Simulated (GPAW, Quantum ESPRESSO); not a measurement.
A computed Ti K-edge spectrum of one site in a crystal of Pd and Ti, with its zero at a photon energy of about 4948.7 eV (raw 4971.4 eV, less 22.7 eV of added terms; LDA puts this hole about 13 eV below PBE, itself good to a few eV). Method: Quantum ESPRESSO XSpectra, LDA, excited-electron core hole (neutral cell) in a small cell, dipole transitions, broadening that rises with energy.

Energy from the energy zero of the input (xe0, at the border of filled and empty states); intensity scaled to a mean of 1 over the first 20 eV:

```csv
E (eV),intensity
-2.0,0.05
-1.0,0.08
0.0,0.32
1.0,0.35
2.0,0.26
3.0,0.48
4.0,0.61
5.0,0.65
6.0,0.58
7.0,0.69
8.0,0.91
9.0,1.05
10.0,1.15
11.0,1.24
12.0,1.30
13.0,1.36
14.0,1.41
15.0,1.47
16.0,1.51
17.0,1.48
18.0,1.39
19.0,1.31
20.0,1.25
21.0,1.22
22.0,1.21
23.0,1.21
24.0,1.20
25.0,1.18
26.0,1.17
27.0,1.16
28.0,1.16
29.0,1.18
30.0,1.20
31.0,1.21
32.0,1.22
```

Question: Which coordination does this site have?

A K edge sees empty p states. The weak features of the first eV are p character mixed into the empty d bands; the main 4p edge lies above them. It is atom 2 of TiPd (Pm-3m), with 8 Pd at 2.75 Å and 6 Ti at 3.18 Å (cube and octahedron, as in bcc, site symmetry m-3m). Its main maxima below 30 eV lie at 0.5 eV (0.47), 4.8 eV (0.67) and 16.2 eV (1.51), with a pre-edge feature at 4.8 eV. A near-edge spectrum doesn't fix the structure by itself; it is matched against candidates. Quadrupole 1s→3d transitions, which feed the pre-edge, are not in the dipole spectrum. The holes are only 5.5 Å apart, so the shape is probably not converged with cell size; no larger cell was run here. Lifetime broadening is put in by hand, and intensities beyond about 20 eV depend on it and on the partial waves. The structure is a published determination, not relaxed.

Measured cost of the runs behind these results (LDA, TiPd, cutoff 40 Ry), on shared hosts:

| program | run | atoms | k-mesh | core hole | hardware | wall time |
| --- | --- | --- | --- | --- | --- | --- |
| Quantum ESPRESSO's pw.x | SCF | 2 | 8×8×8 | – | 4 MPI ranks of Arm Neoverse V1 | 4.5 s |
| Quantum ESPRESSO's pw.x | SCF | 8 | 6×6×6 | XCH | 4 MPI ranks of Arm Neoverse V1 | 82 s |
| Quantum ESPRESSO's xspectra.x | a stored spectrum broadened anew | 8 | 5×5×5 | XCH | 1 thread of Arm Neoverse V1 | 1.7 s |

Each time is that of one step. Some steps read the files of earlier runs, which need not all be listed here.

[Banner, clock and machine lines of the logs are left out without a mark of their own.]

[Logs are printed without paths, hosts, clocks, repeated set-up lines and the standing remarks that a program may print on its own settings, such as how far it seeks lower states.]

[Hosts, paths, dates, database ids (printed as entryN), source tags and the programs' standing remarks are cut or masked in the printed files.]

[Lists of maxima count a maximum above −3 eV only where it reaches 4 % of the highest in the window and stands out from its surroundings by 2 % of it (1.5 % where it reaches 55 %); shoulders and weaker maxima are passed over, and of the rest the first, up to two pre-edge ones and the few strongest are named.]

[This study's Quantum ESPRESSO runs used version 7.5.]
